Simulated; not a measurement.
# What CeAg (Pm-3m) distorts into, part 2 of 3

Wanted: the energy along a soft mode of CeAg (Pm-3m) and the structure at the end.

DFT PBEsol, scalar-relativistic, plane waves, PAW.

So far, highest frequency on the path or at a solved wavevector (cm⁻¹): step 2 (the dispersion) 117. Also lowest frequency on the path (cm⁻¹): step 2 -51.1.

In doubt: a part-filled 4f shell, where there is one, can sit in one of many states (steps 3, 4, 6, 7), so energies may not be the lowest and differences between runs may mislead; derivatives with an open 4f shell can jump between states (steps 3, 4, 6, 7), which bears on forces and vibrations.

## (3) The mode frozen in, largest atomic shift 0 Å

The mode followed lies at q = (0, -0.5, -0.5) with frequency 51.1i cm⁻¹ and is 2-fold degenerate, the softest among the wavevectors solved. At small amplitude the distorted cell has space group no. 65 by a symmetry search on the positions. The undistorted cell that holds it gives the zero of energy on the same k mesh.

System of this step: CeAg. Symmetry: Pm-3m, No. 221, cubic system. The conventional cell has a = 3.653 Å, b = 3.653 Å, c = 3.653 Å, α = 90.00°, β = 90.00°, γ = 90.00°. Nearest to Ce lie 8 Ag at 3.16 Å. Ag has 8 Ce at 3.16 Å nearest. Farther neighbours are not listed.

Contents of input.yaml:

```yaml
crystal:
  lattice:
    - [-3.6533761017, 0.0, 0.0]
    - [0.0, -3.6533761017, -3.6533761017]
    - [0.0, -3.6533761017, 3.6533761017]
  atoms:
    - { symbol: Ce, position: [0.5, 0.0, 0.5], spin: 0.93 }
    - { symbol: Ce, position: [0.5, 0.5, 0.0], spin: 0.93 }
    - { symbol: Ag, position: [0.0, 1.0, 0.0] }
    - { symbol: Ag, position: [0.0, 0.5, 0.5] }
kpoints:
  mp_grid: { grid: [12, 8, 8] }
hamiltonian:
  xc: pbesol
scf:
  occupations: { method: gaussian, width: 0.15 }
output:
  forces: true
  stress: true
  eigenvalues: true
  populations: true
magnetization:
  spin_polarized: true
```

Launch:

```sh
$ dft run input.yaml --threads 8 --pin off --max-ram 14336MiB --backend cpu --events-out ev --progress --plain --runs-dir out
```

Numbers of over 12 decimals in the logs are rounded to 6 here.

The program printed:

```text
[...]
Crystal: 4 atoms, lattice volume = 97.524 Å³
Basis set: ecut = 420 eV, 1901 PW (Γ), exchange–correlation on 50×72×72 points (8 copies of the dense FFT grid, shifted against one another)
Bands: 50, of which v1, the nominal top of the filled ones, is band 31 counted from 1 (30 counted from 0)
Symmetry: 32 space group operations
[...]
k-point 104 ↓: bands = [... 27 lower, 12.3297, 15.2249, 15.2249, 15.2253, 15.2253, 15.5505, 15.5505, 15.6584, ... 15 higher]
--- Löwdin populations: 4 sites ---
  site symbol       q [e]    m [muB]
     0     Ce     12.3420     1.0051
     1     Ce     12.3420     1.0051
     2     Ag     18.5358    -0.0049
     3     Ag     18.5358    -0.0049
  spilling = 0.003939 (of n_electrons = 62.000000)
[key lines of the parts left out:]
SCF converged after 16 iterations
Magnetization: 2.0197 μB (32.0099 up, 29.9901 down)
Free energy (F): -28014.118863 eV
Fermi energy:    14.933963 eV
P = ⅓ Tr σ = -0.0172 GPa (-0.172 kbar)
```

The job ended after 15 s (8 threads of Arm Neoverse V2, shared host; peak memory 1.1 GiB; 1.8 min of CPU time).

This step gave:

```
magnetization                    : 2.020 μB
absolute magnetization           : 2.032 μB
site moments                     : 0.8423, 0.8423, 0.01556, 0.01556 μB
pressure                         : -0.01718 GPa
energy from the undistorted cell : 0 meV/atom
```

The cell carries a net spin moment of 2.02 μB and an absolute one of 2.03 μB.

## (4) The mode frozen in, largest atomic shift 0.45 Å

The atoms are moved along the unstable eigenvector, the largest shift by 0.45 Å, with the cell fixed.

input.yaml, the sections that differ from step 3:

```yaml
crystal:
  lattice:
    - [-3.6533761017, 0.0, 0.0]
    - [0.0, -3.6533761017, -3.6533761017]
    - [0.0, -3.6533761017, 3.6533761017]
  atoms:
    - { symbol: Ce, position: [0.5, -0.04878267, 0.45121733], spin: 0.93 }
    - { symbol: Ce, position: [0.5, 0.54878267, 0.04878267], spin: 0.93 }
    - { symbol: Ag, position: [0.0, 1.0615868703, -0.0615868703] }
    - { symbol: Ag, position: [0.0, 0.4384131297, 0.5615868703] }
# kpoints, hamiltonian, scf, output, magnetization: as in step 3
```

The program printed:

```text
[...]
Crystal: 4 atoms, lattice volume = 97.524 Å³
Basis set: ecut = 420 eV, 1901 PW (Γ), exchange–correlation on 50×72×72 points (8 copies of the dense FFT grid, shifted against one another)
Bands: 50, of which v1, the nominal top of the filled ones, is band 31 counted from 1 (30 counted from 0)
Symmetry: 8 space group operations
[...]
k-point 146 ↓: bands = [... 27 lower, 12.2572, 14.1751, 15.0852, 15.1124, 15.1908, 15.4378, 15.4688, 15.4843, ... 15 higher]
--- Löwdin populations: 4 sites ---
  site symbol       q [e]    m [muB]
     0     Ce     12.3275     0.8608
     1     Ce     12.3275     0.8608
     2     Ag     18.5432    -0.0020
     3     Ag     18.5432    -0.0020
  spilling = 0.004172 (of n_electrons = 62.000000)
[key lines of the parts left out:]
SCF converged after 14 iterations
Magnetization: 1.7304 μB (31.8652 up, 30.1348 down)
Free energy (F): -28014.293560 eV
Fermi energy:    14.799276 eV
P = ⅓ Tr σ = -2.6489 GPa (-26.489 kbar)
```

Elapsed: 18 s, on 8 threads; peak memory 1.3 GiB; 2.3 min of CPU time.

Numbers from this step:

```
magnetization                    : 1.730 μB
absolute magnetization           : 1.742 μB
site moments                     : 0.7398, 0.7398, 0.006588, 0.006588 μB
pressure                         : -2.649 GPa
energy from the undistorted cell : -48.25 meV/atom
```

The energy, extrapolated to zero smearing, is -48.25 meV/atom against the undistorted cell.

The run ends at a pressure of -2.65 GPa, with forces up to 0.47 eV/Å.

## (5) Energy along the mode, all amplitudes (two of the runs are shown above)

An imaginary frequency means negative curvature, so the energy should fall and then rise again as anharmonic terms take over.

This step gave:

* depth at the lowest point sampled: 48.25 meV/atom
* largest atomic shift at that point: 0.45 Å

Table of energy from the parent by largest atomic shift:

| largest atomic shift (Å) | energy from the parent (meV/atom) |
| --- | --- |
| 0.000 | 0 |
| 0.040 | -0.828 |
| 0.080 | -3.25 |
| 0.140 | -9.54 |
| 0.220 | -21.8 |
| 0.320 | -39.8 |
| 0.450 | -48.2 |
| 0.600 | 36.2 |

Displacement at unit largest shift by atom:

| atom | x (Å) | y (Å) | z (Å) | size |
| --- | --- | --- | --- | --- |
| Ce1 | 0.00 | 0.79 | 0.00 | 0.79 |
| Ce2 | 0.00 | -0.79 | 0.00 | 0.79 |
| Ag3 | 0.00 | 0.00 | -1.00 | 1.00 |
| Ag4 | 0.00 | 0.00 | 1.00 | 1.00 |

The lowest of the steps tried is at 0.45 Å, 48.2 meV/atom below the parent; the bottom of the well need not coincide with a step.

## (6) Relaxation from the frozen mode

Starting from the lowest point found, all atoms and the cell are let go, so that strain and other modes of the same symmetry can join in.

Changes to input.yaml since step 4:

```diff
@@ -23 +23,6 @@
   spin_polarized: true
+relax:
+  adjacent_minimum: "off"
+  f_tol: 0.002
+  max_steps: 120
+  cell: { stress_tol: 0.03 }
```

The program printed:

```text
[...]
Crystal: 4 atoms, lattice volume = 97.524 Å³
Basis set: ecut = 420 eV, 1901 PW (Γ), exchange–correlation on 50×72×72 points (8 copies of the dense FFT grid, shifted against one another)
Bands: 50, of which v1, the nominal top of the filled ones, is band 31 counted from 1 (30 counted from 0)
Symmetry: 8 space group operations
[...]
k-points: 147 of 768
[...]
Starting moments: Σ|m| = 1.86 μB on 2 of 4 sites
[...]
SCF iter   1: F=—  HF=-28022.116415 eV  |F-HF|=—  |Δ(HF+E_count)|=         —  Δρ=1.07e-1 (↑1.07e-1 ↓1.04e-1)  dr2=4.38e1  dr2_m=8.02e-1  M=0.546 μB ∫|m|=0.552 μB  β_m=0.30  ethr=3.10e-3  ⟨swp⟩=4.0  Hψ=53410  notcnv=0
[...]
SCF iter  14: F=-28014.293560 eV  HF=-28014.293560 eV  |F-HF|=4.80e-9  |Δ(HF+E_count)|=   4.11e-9  Δρ=2.21e-6 (↑2.21e-6 ↓3.00e-7)  dr2=5.49e-9  dr2_m=9.38e-10  M=1.730 μB ∫|m|=1.740 μB  ethr=1.19e-11  ⟨swp⟩=8.9  Hψ=55628  notcnv=0
SCF 1 converged in 14 iterations: F = -28014.293560 eV  dr2 = 5.49e-9
[...]
relax step   1: F+E_penalty+E_count = -28014.29356001 eV  Δ(F+E_penalty+E_count) = +0.000e0 eV  max|allowed force component| = 4.689e-1 eV/Å  Δτ_max = 0.0000 Å  P = -2.649 GPa  Ω = 97.524 Å³  (14 SCF iters, dr2 threshold 1.00e-7 eV, accepted)
Crystal: 4 atoms, lattice volume = 89.810 Å³
Basis set: ecut = 420 eV, 1753 PW (Γ), exchange–correlation on 50×72×72 points (8 copies of the dense FFT grid, shifted against one another)
[...]
SCF iter  12: F=-28014.391470 eV  HF=-28014.391470 eV  |F-HF|=1.98e-8  |Δ(HF+E_count)|=   9.50e-9  Δρ=4.13e-6 (↑4.13e-6 ↓7.08e-7)  dr2=2.13e-8  dr2_m=2.62e-9  M=1.429 μB ∫|m|=1.437 μB  ethr=1.13e-11  ⟨swp⟩=1.3  Hψ=37068  notcnv=0
SCF 2 converged in 12 iterations: F = -28014.391470 eV  dr2 = 2.13e-8
relax step   2: F+E_penalty+E_count = -28014.39146977 eV  Δ(F+E_penalty+E_count) = -9.791e-2 eV  max|allowed force component| = 7.211e-2 eV/Å  Δτ_max = 0.0611 Å  P = +2.484 GPa  Ω = 89.810 Å³  energy of the carried Pulay correction = +1.359e-3 eV  (12 SCF iters, dr2 threshold 4.00e-7 eV, accepted)
Crystal: 4 atoms, lattice volume = 92.479 Å³
Basis set: ecut = 420 eV, 1829 PW (Γ), exchange–correlation on 50×72×72 points (8 copies of the dense FFT grid, shifted against one another)
[...]
SCF iter  10: F=-28014.436161 eV  HF=-28014.436161 eV  |F-HF|=4.91e-8  |Δ(HF+E_count)|=   1.78e-8  Δρ=6.37e-6 (↑6.37e-6 ↓1.11e-6)  dr2=5.32e-8  dr2_m=6.21e-9  M=1.504 μB ∫|m|=1.514 μB  ethr=1.49e-10  ⟨swp⟩=3.0  Hψ=43626  notcnv=0
SCF 3 converged in 10 iterations: F = -28014.436161 eV  dr2 = 5.32e-8
relax step   3: F+E_penalty+E_count = -28014.43616066 eV  Δ(F+E_penalty+E_count) = -4.469e-2 eV  max|allowed force component| = 9.895e-2 eV/Å  Δτ_max = 0.0236 Å  P = -0.089 GPa  Ω = 92.479 Å³  energy of the carried Pulay correction = +8.762e-4 eV  (10 SCF iters, dr2 threshold 4.00e-7 eV, accepted)
[...]
relax step   4: F+E_penalty+E_count = -28014.46679568 eV  Δ(F+E_penalty+E_count) = -3.064e-2 eV  max|allowed force component| = 5.461e-2 eV/Å  Δτ_max = 0.0116 Å  P = -0.927 GPa  Ω = 92.511 Å³  energy of the carried Pulay correction = +8.706e-4 eV  (11 SCF iters, dr2 threshold 4.00e-7 eV, accepted)
[...]
relax step   5: F+E_penalty+E_count = -28014.50599972 eV  Δ(F+E_penalty+E_count) = -3.920e-2 eV  max|allowed force component| = 1.738e-1 eV/Å  Δτ_max = 0.0465 Å  P = -0.365 GPa  Ω = 90.227 Å³  energy of the carried Pulay correction = +1.283e-3 eV  (12 SCF iters, dr2 threshold 4.00e-7 eV, accepted)
[...]
relax step   6: F+E_penalty+E_count = -28014.49934933 eV  Δ(F+E_penalty+E_count) = +6.650e-3 eV  max|allowed force component| = 3.557e-1 eV/Å  Δτ_max = 0.0161 Å  P = +0.085 GPa  Ω = 88.106 Å³  energy of the carried Pulay correction = +1.674e-3 eV  (12 SCF iters, dr2 threshold 4.00e-7 eV, rejected (line search))
[...]
relax step   7: F+E_penalty+E_count = -28014.52218659 eV  Δ(F+E_penalty+E_count) = -1.619e-2 eV  max|allowed force component| = 1.190e-2 eV/Å  Δτ_max = 0.0057 Å  P = +0.026 GPa  Ω = 88.888 Å³  energy of the carried Pulay correction = +1.529e-3 eV  (18 SCF iters, accepted)
[...]
relax step   8: F+E_penalty+E_count = -28014.52253476 eV  Δ(F+E_penalty+E_count) = -3.482e-4 eV  max|allowed force component| = 4.162e-3 eV/Å  Δτ_max = 0.0053 Å  P = -0.011 GPa  Ω = 88.818 Å³  energy of the carried Pulay correction = +1.542e-3 eV  (10 SCF iters, dr2 threshold 2.64e-8 eV, accepted)
[...]
relax step   9: F+E_penalty+E_count = -28014.52254715 eV  Δ(F+E_penalty+E_count) = -1.239e-5 eV  max|allowed force component| = 4.461e-4 eV/Å  Δτ_max = 0.0006 Å  P = +0.002 GPa  Ω = 88.793 Å³  energy of the carried Pulay correction = +1.546e-3 eV  (8 SCF iters, dr2 threshold 1.08e-9 eV, accepted)
Basis set: ecut = 420 eV, 1739 PW (Γ), exchange–correlation on 48×72×72 points (8 copies of the dense FFT grid, shifted against one another)
[...]
SCF iter   8: F=-28014.521733 eV  HF=-28014.521733 eV  |F-HF|=7.28e-12  |Δ(HF+E_count)|=    0.00e0  Δρ=3.97e-8 (↑3.97e-8 ↓3.02e-8)  dr2=4.22e-12  dr2_m=4.84e-14  M=0.953 μB ∫|m|=0.960 μB  ethr=1.00e-12  ⟨swp⟩=4.4  Hψ=58610  notcnv=0
SCF 10 converged in 8 iterations: F = -28014.521733 eV  dr2 = 4.22e-12
relax step  10: F+E_penalty+E_count = -28014.52173307 eV  Δ(F+E_penalty+E_count) = +8.141e-4 eV  max|allowed force component| = 3.645e-4 eV/Å  Δτ_max = 0.0000 Å  P = +0.002 GPa  Ω = 88.793 Å³  stress off target by 1.82e-2 GPa  SCF on the basis re-selected at this cell (its energy is not comparable with the rows above)  (8 SCF iters)
basis re-selected at this cell: Δ(F+E_penalty+E_count) = +8.141e-4 eV, ΔP = -0.000 GPa vs the last step (what re-selecting the basis moved, of the pressure what is left beyond the Pulay correction that the steps carried, after the strain that the cell walked since its last selection, with what the two solves' SCF thresholds leave and, on support functions, any second-order correction that the steps lacked; it is no measure of the basis error at this ecutwfc). The dense FFT grid was sized anew with the basis: this SCF ran on 24×36×36 points, the steps before it on 25×36×36, so part of this shift can come from that change (see relax.cell in the input reference). [rest of the remark cut]
SCF converged after 8 iterations
Magnetization: 0.9526 μB (31.4763 up, 30.5237 down)
Absolute magnetization: 0.9611 μB (∫|ρ↑−ρ↓|, with the PAW one-centre terms)
[...]
Per-site moments (μB) at R_I (Å): [(0.387913, 1.112665), (0.387913, 1.112665), (0.00401419, 1.199419), (0.00401419, 1.199419)]
Free energy (F): -28014.521733 eV
[...]
Internal energy: -28014.421720 eV  (E = F + TS)
E sigma→0 (E₀):  -28014.471727 eV
Entropy (-TS):   -0.100013 eV (-25.003 meV/atom)
Fermi energy:    16.264723 eV
[...]
--- Forces (eV/Å), atoms counted from 1 ---
  atom   1  Ce     0.00000000    -0.00005475     0.00000000
  atom   2  Ce     0.00000000     0.00005475     0.00000000
  atom   3  Ag     0.00000000     0.00000000     0.00036454
  atom   4  Ag     0.00000000     0.00000000    -0.00036454
  max |Σ_I F_I| component: 5.42e-20 eV/Å
--- Stress (GPa, compression-positive) ---
       -0.016742       0.000000       0.000000
        0.000000       0.004617       0.000000
        0.000000       0.000000       0.018204
  P = ⅓ Tr σ = 0.0020 GPa (0.020 kbar)
--- Band table (eV; the first three rows and the last of 294) ---
  k-point 0 ↑: bands = [... 27 lower, 13.3043, 14.9301, 15.7144, 16.3183, 16.3391, 16.4263, 16.4993, 16.5241, ... 15 higher]
  k-point 1 ↑: bands = [... 27 lower, 13.3658, 14.9434, 15.7430, 16.2657, 16.3084, 16.4658, 16.4933, 16.5263, ... 15 higher]
  k-point 2 ↑: bands = [... 27 lower, 13.4607, 14.9787, 15.7568, 16.2049, 16.2357, 16.4732, 16.5063, 16.5398, ... 15 higher]
  k-point 146 ↓: bands = [... 27 lower, 14.2175, 15.6362, 16.3326, 16.3916, 16.5401, 16.7928, 16.8363, 16.9698, ... 15 higher]
--- Relaxed structure (9 steps of the walk, 8 accepted, 1 SCFs on fresh bases) ---
  F+E_penalty+E_count = -28014.52173307 eV   max|allowed force component| = 3.645e-4 eV/Å   (the final SCF, on the basis selected at the relaxed cell)
  cell:  # Å, volume = 88.7934 Å³
    - [-3.108251, 0.0, 0.0]
    - [0.0, -3.643927, -3.919810]
    - [0.0, -3.643927, 3.919810]
  atoms:
    - { symbol: Ce, position: [0.5, -0.064941, 0.435059] }
    - { symbol: Ce, position: [0.5, 0.564941, 0.064941] }
    - { symbol: Ag, position: [0, 1.064552, -0.064552] }
    - { symbol: Ag, position: [0, 0.435448, 0.564552] }
--- Löwdin populations: 4 sites ---
  site symbol       q [e]    m [muB]
     0     Ce     12.3947     0.4735
     1     Ce     12.3947     0.4735
     2     Ag     18.4844    -0.0004
     3     Ag     18.4844    -0.0004
  spilling = 0.003900 (of n_electrons = 62.000000)
```

Elapsed: 2.5 min, on 8 threads; peak memory 1.3 GiB; 19 min of CPU time.

Relaxation path:

| step | energy less that of the first step (eV) | largest force component (eV/Å) | pressure (GPa) | volume (Å³) |
| --- | --- | --- | --- | --- |
| 1 | 0.0000 | 0.4689 | -2.65 | 97.52 |
| 2 | -0.0979 | 0.0721 | 2.48 | 89.81 |
| 3 | -0.1426 | 0.0989 | -0.09 | 92.48 |
| 4 | -0.1732 | 0.0546 | -0.93 | 92.51 |
| 5 | -0.2124 | 0.1738 | -0.36 | 90.23 |
| 6 | -0.2058 | 0.3557 | 0.09 | 88.11 |
| 7 | -0.2286 | 0.0119 | 0.03 | 88.89 |
| 8 | -0.2290 | 0.0042 | -0.01 | 88.82 |
| 9 | -0.2290 | 0.0004 | 0.00 | 88.79 |
| 10* | -0.2282 | 0.0004 | 0.00 | 88.79 |

Relaxation steps marked * repeat the geometry before them on a plane-wave basis chosen anew for their cell, so energy and pressure can jump there. Relaxation step 6 was tried and not accepted.

Forces are held to the 8 operations that the run works with; a distortion that breaks them can't arise in this run.

| cell as run | before | after | change |
| --- | --- | --- | --- |
| a (Å) | 3.653 | 3.108 | -14.9 % |
| b (Å) | 5.167 | 5.352 | +3.6 % |
| c (Å) | 5.167 | 5.352 | +3.6 % |
| α (°) | 90.00 | 94.18 | +4.6 % |
| volume (Å³/atom) | 24.38 | 22.20 | -9.0 % |

The atoms that moved most (Å, as changes of fractional coordinates times the final cell):

| atom | dx | dy | dz | length |
| --- | --- | --- | --- | --- |
| Ce1 | 0.000 | 0.118 | 0.000 | 0.118 |
| Ce2 | 0.000 | -0.118 | 0.000 | 0.118 |
| Ag3 | 0.000 | 0.000 | -0.023 | 0.023 |
| Ag4 | 0.000 | 0.000 | 0.023 | 0.023 |

Final coordinates:

```xyz
4
Lattice="-3.1083 0.0000 0.0000 0.0000 -3.6439 -3.9198 0.0000 -3.6439 3.9198" Properties=species:S:1:pos:R:3 pbc="T T T"
Ce   -1.5541   -1.3487    1.9599
Ce   -1.5541   -2.2952   -1.9599
Ag    0.0000   -3.6439   -4.4259
Ag    0.0000   -3.6439    0.5061
```

This step gave:

```
magnetization          : 0.9526 μB
absolute magnetization : 0.9611 μB
site moments           : 0.3879, 0.3879, 0.004014, 0.004014 μB
pressure               : 0.002026 GPa
volume per atom        : 22.20 Å³
```

The distorted start has space group Cmmm; the relaxation ends in Cmmm.

## (7) The new phase in its own primitive cell

The relaxed structure is symmetrised, reduced to its primitive cell and relaxed tightly, as its phonons need.

input.yaml, the sections that differ from step 6:

```yaml
crystal:
  lattice:
    - [3.6439265419, -3.9198098199, 0.0]
    - [3.6439265419, 3.9198098199, 0.0]
    - [0.0, 0.0, 3.1082513291]
  atoms:
    - { symbol: Ce, position: [0.1850592194, 0.1850592194, 0.5], spin: 0.43 }
    - { symbol: Ce, position: [0.8149407806, 0.8149407806, 0.5], spin: 0.43 }
    - { symbol: Ag, position: [0.6854479373, 0.3145520627, 0.0] }
    - { symbol: Ag, position: [0.3145520627, 0.6854479373, 0.0] }
kpoints:
  mp_grid: { grid: [8, 8, 14] }
relax:
  adjacent_minimum: "off"
  f_tol: 0.001
  max_steps: 60
  cell: { stress_tol: 0.01 }
# hamiltonian, scf, output, magnetization: as in step 6
```

The program printed:

```text
[...]
Crystal: 4 atoms, lattice volume = 88.793 Å³
Basis set: ecut = 420 eV, 1739 PW (Γ), exchange–correlation on 72×72×48 points (8 copies of the dense FFT grid, shifted against one another)
Bands: 50, of which v1, the nominal top of the filled ones, is band 31 counted from 1 (30 counted from 0)
Symmetry: 8 space group operations
[...]
- { symbol: Ce, position: [0.814920, 0.814920, 0.5] }
    - { symbol: Ag, position: [0.685461, 0.314539, 0.0] }
    - { symbol: Ag, position: [0.314539, 0.685461, 0.0] }
--- Löwdin populations: 4 sites ---
  site symbol       q [e]    m [muB]
     0     Ce     12.3949     0.4505
     1     Ce     12.3949     0.4505
     2     Ag     18.4843    -0.0007
     3     Ag     18.4843    -0.0007
  spilling = 0.003898 (of n_electrons = 62.000000)
[key lines of the parts left out:]
SCF converged after 6 iterations
Magnetization: 0.9056 μB (31.4528 up, 30.5472 down)
Free energy (F): -28014.522011 eV
Fermi energy:    16.265547 eV
P = ⅓ Tr σ = 0.0014 GPa (0.014 kbar)
```

The job ended after 53 s (8 threads; peak memory 1.4 GiB).

Little changed from the start: no atom moved by 0.005 Å and no cell edge by 0.1 %.

This step gave:

- magnetization: 0.9056 μB
- absolute magnetization: 0.9152 μB
- site moments: 0.3704, 0.3704, 0.003398, 0.003398 μB
- pressure: 0.001404 GPa

The largest force component left is 0.14 meV/Å and the pressure is 0.001 GPa, within the tolerances set. The cell now holds 22.20 Å³/atom.

(Continued in part 3 of 3.)

[Logs are printed without paths, hosts, clocks, repeated set-up lines and the standing remarks that a program may print on its own settings, such as how far it seeks lower states.]

[Hosts, paths, dates, database ids (printed as entryN), source tags and the programs' standing remarks are cut or masked in the printed files.]
